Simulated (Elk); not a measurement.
**GdNi2: spin-resolved bands and density of states**

How do the spin channels of GdNi2 fill?

Method: PBE with U = 6.00 eV on Gd f; all-electron APW+lo, Dirac cores, scalar-relativistic bands, in Elk 11.2.3 (patched build).

## (1) The structure

Symmetry: Fd-3m, No. 227, cubic system. The conventional cell has a = 7.146 Å, b = 7.146 Å, c = 7.146 Å, α = 90.00°, β = 90.00°, γ = 90.00°. Nearest to Gd lie 12 Ni at 2.96 Å and 4 Gd at 3.09 Å. Ni has 6 Ni at 2.53 Å and 6 Gd at 2.96 Å nearest. Farther neighbours are not listed.

The cell comes from a database of computed structures and need not be the stable phase.

## (2) Ground-state run

Bands and densities of states are read from a converged potential, so the magnetic state comes first.

This is the lowest of the starts that converged (ferro ++++++).

Moments are seeded by fields in the spheres (the last three columns under atoms), set against the wanted direction and reduced each loop.

File elk.in:

```
tasks
  0

xctype
  20

rgkmax
  7.0

nempty
  8

swidth
  0.001837

reducebf
  0.6

epsengy
  1e-05

maxscl
  100

lmaxi
  3

lmaxo
  10

lmaxapw
  10

spinpol
  .true.

sppath
  './'

avec
  0.00000000000 6.75213393034 6.75213393034
  6.75213393034 0.00000000000 6.75213393034
  6.75213393034 6.75213393034 0.00000000000

atoms
  2
  'Gd.in'
  2
  0.0000000000 0.0000000000 0.0000000000   0.000000 0.000000 -0.500000
  0.2500000000 0.2500000000 0.2500000000   0.000000 0.000000 -0.500000
  'Ni.in'
  4
  0.6250000000 0.6250000000 0.6250000000   0.000000 0.000000 -0.100000
  0.1250000000 0.6250000000 0.6250000000   0.000000 0.000000 -0.100000
  0.6250000000 0.1250000000 0.6250000000   0.000000 0.000000 -0.100000
  0.6250000000 0.6250000000 0.1250000000   0.000000 0.000000 -0.100000

ngridk
  8 8 8

dft+u
  1 1
  1 3 0.220496 0.000000
```

On the command line:

```sh
OMP_NUM_THREADS=16 elk
```

Numbers of over 12 decimals in the logs are rounded to 6 here.

The log of the run:

```text
Warning(init1): few empty states an atom for a second variation :    8.000000000
 they are its basis, with spin, DFT+U, afieldc (12 by default), in Hartree-Fock and RDMFT; 30 and more for pressures
Warning(gndstate): core states of species 2 leak from the muffin-tin :   0.3399127267E-03

--- INFO.OUT ---
┌─────────────────────────┐
│ Elk code version 11.2.3 │
└─────────────────────────┘

All units are atomic (Hartree, Bohr, etc.)

┌─────────────────────────────────────────────────┐
│ Ground-state run starting from atomic densities │
└─────────────────────────────────────────────────┘

Lattice vectors :
   0.000000000       6.752133930       6.752133930
   6.752133930       0.000000000       6.752133930
   6.752133930       6.752133930       0.000000000

Species : 1 (Gd)
 parameters loaded from : Gd.in
 name : gadolinium
 nuclear charge    :   -64.00000000
 electronic charge :    64.00000000
 atomic mass :    286649.2145
 muffin-tin radius :    2.800000000
 number of radial points in muffin-tin :   1393
 inner part over the whole radius :   0.9992705866E-02
 number on inner part of muffin-tin    :    998
 approximate nuclear radius :   0.9600684756E-04
 number of mesh points to nuclear radius :    511
 atomic positions (lattice), magnetic fields (Cartesian) :
  1 :   0.37500000  0.37500000  0.37500000    0.00000000  0.00000000 -0.50000000
  2 :  -0.37500000 -0.37500000 -0.37500000    0.00000000  0.00000000 -0.50000000

Species : 2 (Ni)
 parameters loaded from : Ni.in
 name : nickel
 nuclear charge    :   -28.00000000
 electronic charge :    28.00000000
 atomic mass :    106991.5231
 muffin-tin radius :    2.362239845
 number of radial points in muffin-tin :    993
 inner part over the whole radius :   0.9990833838E-02
 number on inner part of muffin-tin    :    701
 approximate nuclear radius :   0.7325707712E-04
 number of mesh points to nuclear radius :    335
 atomic positions (lattice), magnetic fields (Cartesian) :
  1 :   0.00000000  0.00000000  0.00000000    0.00000000  0.00000000 -0.10000000
  2 :   0.50000000  0.00000000  0.00000000    0.00000000  0.00000000 -0.10000000
  3 :   0.00000000  0.50000000  0.00000000    0.00000000  0.00000000 -0.10000000
  4 :   0.00000000  0.00000000  0.50000000    0.00000000  0.00000000 -0.10000000

Total number of atoms per unit cell :    6
Total muffin-tin volume :    404.7664275
 ratio of muffin-tin to unit cell volume :   0.6574327639

Spin treatment :
 spin-polarised
 global magnetic field (Cartesian) :    0.000000000       0.000000000       0.000000000
 collinear magnetisation in z-direction

Number of Bravais lattice symmetries :   48
Number of crystal symmetries         :   48
Crystal has inversion symmetry
Real symmetric eigensolver will be used

k-point grid :      8     8     8
k-point offset :    0.000000000       0.000000000       0.000000000
k-point set is reduced with full crystal symmetry group
Total number of k-points :       29

Muffin-tin radius times maximum |G+k| :    7.000000000
 using average radius
Maximum |G+k| for APW functions       :    2.790890648
Maximum (1/2)|G+k|²                   :    3.894535306
Maximum |G| for potential and density :    12.00000000
Constant for pseudocharge density :    8
 order of it for each species :   15  15
 order of it for pair densities of each species (exact exchange by exxq0 0: 19) :   12   8
Radial integration step length :    1

G-vector grid sizes :     40    40    40
Number of G-vectors :    18053

Maximum angular momentum used for
 APW functions            :   10
 outer part of muffin-tin :   10
 inner part of muffin-tin :    3

Number of empty states         :     48
Total number of valence states :    198
Total number of core states    :    140

Third-order local-orbitals added for an l without core states : T
Total number of local-orbitals :    156

Exchange-correlation functional :     20     0     0
 Perdew-Burke-Ernzerhof, Phys. Rev. Lett. 77, 3865 (1996)
 gradient requirement :    1
 generalised gradient approximation (GGA)

DFT+U calculation
 fully localised limit (FLL)
 see Phys. Rev. B 52, R5467 (1995)
 species : 1 (Gd), l = 3, U =   0.22049600, J =   0.00000000

Smearing type :    3
 Fermi-Dirac
Smearing width :   0.1837000000E-02
Effective electronic temperature (K) :    580.0787206

Mixing type :    3
 Broyden mixing, J. Phys. A: Math. Gen. 17, L317 (1984)

Kohn-Sham potential initialised from atomic data

┌──────────────────────────────┐
│ Self-consistent loop started │
└──────────────────────────────┘

┌─────────────────┐
│ Loop number : 1 │
└─────────────────┘

Energies :
 Fermi                       :     0.189942
 sum of occupied eigenvalues :     -17401.579253707
 electron kinetic            :      30783.616787178
 core electron kinetic       :      29724.571609401
 Coulomb                     :     -58673.100539785
 Coulomb potential           :     -47177.036627519
 nuclear-nuclear             :     -3254.3769503296
 electron-nuclear            :     -63754.090294709
 Hartree                     :      8335.3667052543
 Madelung                    :     -35084.582226025
 xc potential                :     -1006.8214625505
 xc effective B-field        :     -1.363629
 external B-field            :      0.000000
 exchange                    :     -743.13767986731
 correlation                 :     -12.669538744492
 DFT+U                       :      1.508082
 electron entropic           :    -0.14874292986451E-02
 total energy                :     -28643.784376998
 (external B-field energy excluded from total)

Density of states at Fermi energy :    135.8408621
 (states/Hartree/unit cell)

Estimated indirect band gap :   0.3251028213E-03
 from k-point 13 to k-point 22
Estimated direct band gap   :   0.1573001161E-02
 at k-point 13

Charges :
 core                        :    140.0000000
 valence                     :    100.0000000
 interstitial                :    6.031497855
 muffin-tins (core leakage)
  species : 1 (Gd)
   atom 1                    :    61.96001705     (  0.1041067225E-04)
   atom 2                    :    61.96001705     (  0.1041067225E-04)
  species : 2 (Ni)
   atom 1                    :    27.51211701     (  0.3380072097E-03)
   atom 2                    :    27.51211701     (  0.3380072097E-03)
   atom 3                    :    27.51211701     (  0.3380072097E-03)
   atom 4                    :    27.51211701     (  0.3380072097E-03)
 total in muffin-tins        :    233.9685021
 total calculated charge     :    239.9986286
 total charge                :    240.0000000
 error                       :   0.1371398620E-02

Moments :
 interstitial                :  -0.1122688035
 muffin-tins
  species : 1 (Gd)
   atom 1                    :    6.851778018
   atom 2                    :    6.851778018
  species : 2 (Ni)
   atom 1                    :   0.8077450525
   atom 2                    :   0.8077450525
   atom 3                    :   0.8077450525
   atom 4                    :   0.8077450525
 total in muffin-tins        :    16.93453625
 total moment                :    16.82226744

[... earlier loops left out ...]

┌──────────────────┐
│ Loop number : 22 │
└──────────────────┘

Energies :
 Fermi                       :     0.320473
 sum of occupied eigenvalues :     -17377.482879598
 electron kinetic            :      30781.746610204
 core electron kinetic       :      29725.792407872
 Coulomb                     :     -58672.443537708
 Coulomb potential           :     -47173.977008078
 nuclear-nuclear             :     -3254.3769503296
 electron-nuclear            :     -63756.121169876
 Hartree                     :      8338.0545824981
 Madelung                    :     -35085.455033669
 xc potential                :     -983.86959434056
 xc effective B-field        :     -1.382887
 external B-field            :      0.000000
 exchange                    :     -742.63857584222
 correlation                 :     -12.670448838762
 DFT+U                       :      1.535955
 electron entropic           :    -0.80020512807985E-03
 total energy                :     -28644.470797508
 (external B-field energy excluded from total)

Density of states at Fermi energy :    68.97475327
 (states/Hartree/unit cell)

Estimated indirect band gap :   0.2313023736E-03
 from k-point 9 to k-point 13
Estimated direct band gap   :   0.1371088996E-02
 at k-point 3

Charges :
 core                        :    140.0000000
 valence                     :    100.0000000
 interstitial                :    6.256967267
 muffin-tins (core leakage)
  species : 1 (Gd)
   atom 1                    :    62.32809605     (  0.9949420772E-05)
   atom 2                    :    62.32809605     (  0.9949420772E-05)
  species : 2 (Ni)
   atom 1                    :    27.27171016     (  0.3399127267E-03)
   atom 2                    :    27.27171016     (  0.3399127267E-03)
   atom 3                    :    27.27171016     (  0.3399127267E-03)
   atom 4                    :    27.27171016     (  0.3399127267E-03)
 total in muffin-tins        :    233.7430327
 total calculated charge     :    239.9986202
 total charge                :    240.0000000
 error                       :   0.1379775476E-02

Moments :
 interstitial                :   0.3611957254
 muffin-tins
  species : 1 (Gd)
   atom 1                    :    7.205372486
   atom 2                    :    7.205372486
  species : 2 (Ni)
   atom 1                    :  -0.1456608324
   atom 2                    :  -0.1456608324
   atom 3                    :  -0.1456608324
   atom 4                    :  -0.1456608324
 total in muffin-tins        :    13.82810164
 total moment                :    14.18929737

┌──────────────────────────────┐
│ Self-consistent loop stopped │
└──────────────────────────────┘

Warning : core states of species 2 leak from the muffin-tin :   0.3399127267E-03

Wrote STATE.OUT
```

Wall time 8.3 min (16 threads of Arm Neoverse V2, shared host); peak memory 3.8 GiB; 1.6 h of CPU time.

Spin moment in the muffin-tin sphere by atom:

| atom | spin moment in the muffin-tin sphere (μB) |
| --- | --- |
| Gd1 | 7.21 |
| Gd2 | 7.21 |
| Ni3 | -0.15 |
| Ni4 | -0.15 |
| Ni5 | -0.15 |
| Ni6 | -0.15 |

This step gave:

* density of states at the Fermi level: 2.535 states/eV/cell
* moment between the spheres: 0.3612 μB
* magnetization: 14.19 μB
* final state: ferromagnetic

The moments seeded on 4 Ni atoms fell under 0.15 μB.

## (3) Levels along a path and on the mesh

The potential is kept. Point names follow a standard table for this cell's lattice and can differ from other conventions. The density of states is interpolated from the levels on the mesh (so its value at the Fermi level can differ from the smeared one of the ground-state run), and the bands are solved anew along a path of special points.

File elk.in:

```
tasks
  10
  20
  15
  33
  73

xctype
  20

rgkmax
  7.0

nempty
  8

swidth
  0.001837

reducebf
  0.6

epsengy
  1e-05

maxscl
  100

lmaxi
  3

lmaxo
  10

lmaxapw
  10

spinpol
  .true.

sppath
  './'

avec
  0.00000000000 6.75213393034 6.75213393034
  6.75213393034 0.00000000000 6.75213393034
  6.75213393034 6.75213393034 0.00000000000

atoms
  2
  'Gd.in'
  2
  0.0000000000 0.0000000000 0.0000000000   0.000000 0.000000 -0.000500
  0.2500000000 0.2500000000 0.2500000000   0.000000 0.000000 -0.000500
  'Ni.in'
  4
  0.6250000000 0.6250000000 0.6250000000   0.000000 0.000000 -0.000100
  0.1250000000 0.6250000000 0.6250000000   0.000000 0.000000 -0.000100
  0.6250000000 0.1250000000 0.6250000000   0.000000 0.000000 -0.000100
  0.6250000000 0.6250000000 0.1250000000   0.000000 0.000000 -0.000100

ngridk
  8 8 8

dft+u
  1 1
  1 3 0.220496 0.000000

wplot
  300 60 1
  -0.35000 0.25000

plot1d
  7 84
  0.00000000 0.00000000 0.00000000
  0.50000000 0.00000000 0.50000000
  0.62500000 0.25000000 0.62500000
  0.37500000 0.37500000 0.75000000
  0.00000000 0.00000000 0.00000000
  0.50000000 0.50000000 0.50000000
  0.50000000 0.25000000 0.75000000

plot3d
  0 0 0
  1 0 0
  0 1 0
  0 0 1
  26 26 26
```

On the command line:

```sh
OMP_NUM_THREADS=16 elk
```

The log of the run:

```text
┌─────────────────────────────────┐
│ Elk code version 11.2.3 started │
└─────────────────────────────────┘

Info(readinput): the functional depends on the density's gradient
 muffin-tin radial points multiplied by    2.00000
 (not where nrmtscf is given)

┌───────────────────┐
│ Current task : 10 │
└───────────────────┘
Info(checkmt): changed muffin-tin radius of species 2 (Ni) from   2.4000 to   2.3622

Info(findsymcrys): atomic basis shift (lattice) :
  0.3750000000      0.3750000000      0.3750000000
See GEOMETRY.OUT for new atomic positions

Info(writedos):
 Total density of states written to TDOS.OUT

 Partial density of states written to PDOS_Sss_Aaaaa.OUT
 for all species and atoms

 Spin-quantisation axis :    0.000000000       0.000000000       1.000000000

 Eigenvalues of a random matrix symmetrised with the site
 symmetries in the Yₗₘ basis written to ELMIREP.OUT for all
 species and atoms. Degenerate eigenvalues correspond to
 irreducible representations of each site symmetry group

 Interstitial density of states written to IDOS.OUT

 Fermi energy is at zero in plots

 DOS units are states/Hartree/unit cell

┌───────────────────┐
│ Current task : 20 │
└───────────────────┘

Info(bandstr):
 Band structure plot written to BAND.OUT

 Fermi energy is at zero in plot

 Vertex location lines written to BANDLINES.OUT

┌───────────────────┐
│ Current task : 15 │
└───────────────────┘

Warning(init1): few empty states an atom for a second variation :    8.000000000
 they are its basis, with spin, DFT+U, afieldc (12 by default), in Hartree-Fock and RDMFT; 30 and more for pressures

Info(writelsj):
 muffin-tin L, S and J expectation values written to LSJ.OUT

┌───────────────────┐
│ Current task : 33 │
└───────────────────┘

Info(rhoplot): 3D density plot written to RHO3D.OUT

┌───────────────────┐
│ Current task : 73 │
└───────────────────┘

Info(vecplot):
 3D magnetisation density written to MAG3D.OUT

┌──────────────────┐
│ Elk code stopped │
└──────────────────┘
```

Wall time 4.7 min (16 threads); peak memory 6.3 GiB.

The electronic bands at the labelled points (eV, zero at the Fermi level; # counts the bands kept):

| point | up #36 | up #37 | up #38 | up #39 | down #22 | down #23 | down #24 | down #25 |
| --- | --- | --- | --- | --- | --- | --- | --- | --- |
| Γ | -0.28 | -0.28 | 0.02 | 0.02 | -0.20 | -0.20 | 0.33 | 0.33 |
| halfway | -0.66 | -0.65 | 0.00 | 0.45 | -0.78 | -0.44 | 0.59 | 0.68 |
| X | -0.87 | -0.16 | -0.16 | 1.15 | -1.03 | 0.17 | 0.17 | 1.36 |
| 0.57 of the way | -0.73 | -0.20 | -0.01 | 0.96 | -0.90 | -0.04 | 0.35 | 1.20 |
| U | -0.62 | -0.25 | 0.27 | 0.81 | -0.80 | -0.23 | 0.67 | 1.05 |
| 0.45 of the way | -0.55 | -0.23 | 0.24 | 0.97 | -0.72 | -0.23 | 0.46 | 1.35 |
| K | -0.62 | -0.25 | 0.27 | 0.81 | -0.80 | -0.23 | 0.67 | 1.05 |
| 0.47 of the way | -0.61 | -0.34 | 0.35 | 0.47 | -0.53 | -0.47 | 0.61 | 0.73 |
| Γ | -0.28 | -0.28 | 0.02 | 0.02 | -0.20 | -0.20 | 0.33 | 0.33 |
| 0.47 of the way | -0.25 | -0.10 | -0.10 | 0.01 | -0.20 | 0.08 | 0.22 | 0.22 |
| L | 0.02 | 0.30 | 0.30 | 0.59 | -0.20 | 0.68 | 0.80 | 0.80 |
| 0.54 of the way | -0.43 | -0.23 | 0.50 | 0.85 | -0.60 | -0.25 | 0.74 | 1.32 |
| W | -0.68 | -0.07 | -0.07 | 1.15 | -0.85 | 0.03 | 0.03 | 1.50 |

The density of states has structure finer than the step of the table below, so its rows give means over 0.5 eV, whole bins alone (the curve runs from -9.52 to 6.75 eV). Peaks (eV: height): up -7.89: 66.8, -2.29: 13.7; down -2.45: 12.1, -1.20: 14.1, 3.05: 18.8, 3.43: 28.7; Gd1 f up -7.89: 33.1; Gd1 f down 3.43: 13.7; Ni3 d up -2.29: 2.79, -1.63: 1.61, -1.09: 2.67, -0.82: 1.88.

The density of states by energy, zero at the Fermi level; means over each step; values in states/eV/cell:

| energy (eV) | up | down | Gd1 f up | Gd1 f down | Ni3 d up | Ni3 d down |
| --- | --- | --- | --- | --- | --- | --- |
| -8.5 | 0 | 0 | 0 | 0 | 0 | 0 |
| -8.0 | 25.7 | 0 | 12.7 | 0 | 0.00672 | 0 |
| -7.5 | 2.36 | 3.8e-5 | 1.16 | 0 | 5.1e-4 | 0 |
| -7.0 | 0.139 | 0.0650 | 9.5e-4 | 1.6e-5 | 5.0e-4 | 3.6e-4 |
| -6.5 | 0.243 | 0.185 | 9.0e-4 | 1.0e-4 | 0.00134 | 0.00148 |
| -6.0 | 0.380 | 0.304 | 9.7e-4 | 1.7e-4 | 0.00353 | 0.00369 |
| -5.5 | 0.749 | 0.579 | 0.00149 | 3.4e-4 | 0.0113 | 0.0117 |
| -5.0 | 0.526 | 0.825 | 7.5e-4 | 4.2e-4 | 0.00903 | 0.0197 |
| -4.5 | 1.30 | 0.628 | 0.00254 | 4.6e-4 | 0.0405 | 0.0219 |
| -4.0 | 0.670 | 1.25 | 0.00186 | 0.00184 | 0.0538 | 0.0793 |
| -3.5 | 3.54 | 2.74 | 0.00908 | 0.00577 | 0.405 | 0.385 |
| -3.0 | 3.25 | 4.37 | 0.00898 | 0.00956 | 0.522 | 0.747 |
| -2.5 | 7.84 | 8.74 | 0.0186 | 0.0190 | 1.57 | 1.81 |
| -2.0 | 8.59 | 7.94 | 0.0168 | 0.0176 | 1.61 | 1.56 |
| -1.5 | 5.84 | 7.05 | 0.00996 | 0.0171 | 1.12 | 1.45 |
| -1.0 | 8.01 | 7.41 | 0.0134 | 0.0168 | 1.80 | 1.69 |
| -0.5 | 3.99 | 2.85 | 0.00569 | 0.00744 | 0.798 | 0.558 |
| 0.0 | 1.89 | 1.25 | 0.00471 | 0.00813 | 0.280 | 0.164 |
| 0.5 | 2.80 | 1.80 | 0.00895 | 0.0195 | 0.314 | 0.162 |
| 1.0 | 3.25 | 2.90 | 0.0101 | 0.0579 | 0.331 | 0.242 |
| 1.5 | 3.83 | 2.08 | 0.0101 | 0.0757 | 0.266 | 0.155 |
| 2.0 | 1.01 | 2.96 | 0.00591 | 0.117 | 0.0627 | 0.135 |
| 2.5 | 0.709 | 2.80 | 0.00599 | 0.330 | 0.0413 | 0.0867 |
| 3.0 | 1.31 | 11.5 | 0.0120 | 5.08 | 0.0715 | 0.0780 |
| 3.5 | 0.786 | 15.1 | 0.00765 | 7.09 | 0.0404 | 0.0506 |
| 4.0 | 0.905 | 2.15 | 0.00897 | 0.574 | 0.0386 | 0.0459 |
| 4.5 | 1.22 | 0.794 | 0.0110 | 0.117 | 0.0459 | 0.0260 |
| 5.0 | 1.77 | 0.946 | 0.0127 | 0.0824 | 0.0572 | 0.0301 |
| 5.5 | 1.49 | 1.07 | 0.00913 | 0.0576 | 0.0405 | 0.0321 |
| 6.0 | 0.995 | 1.71 | 0.00826 | 0.0550 | 0.0287 | 0.0496 |

## (4) Outcome

```json
{
 "state": "ferromagnetic",
 "largest moment": "7.21 μB"
}
```

What this shows: Right at the Fermi level (the table gives means over its steps) the density of states is 1.1 states/eV a cell for spin up and 0.72 for spin down. Within the window shown, the centres of the Gd1 f states of the two spins lie 11 eV apart, a rough measure of the splitting of the spins, to which the U adds. The state is the lowest of the starts that converged. These are Kohn–Sham levels without spin–orbit coupling. The f shell is half filled, so the spin-only picture is fair.

[Logs and program files are shortened in this print: banners, set-up blocks, solver, clock and traceback lines can be left out without a mark of their own.]

[Logs are printed without paths, hosts, clocks, repeated set-up lines and the standing remarks that a program may print on its own settings, such as how far it seeks lower states.]

[Hosts, paths, dates, database ids (printed as entryN), source tags and the programs' standing remarks are cut or masked in the printed files.]

[Where a cell is said to come from a database of computed structures, the database is the Materials Project.]
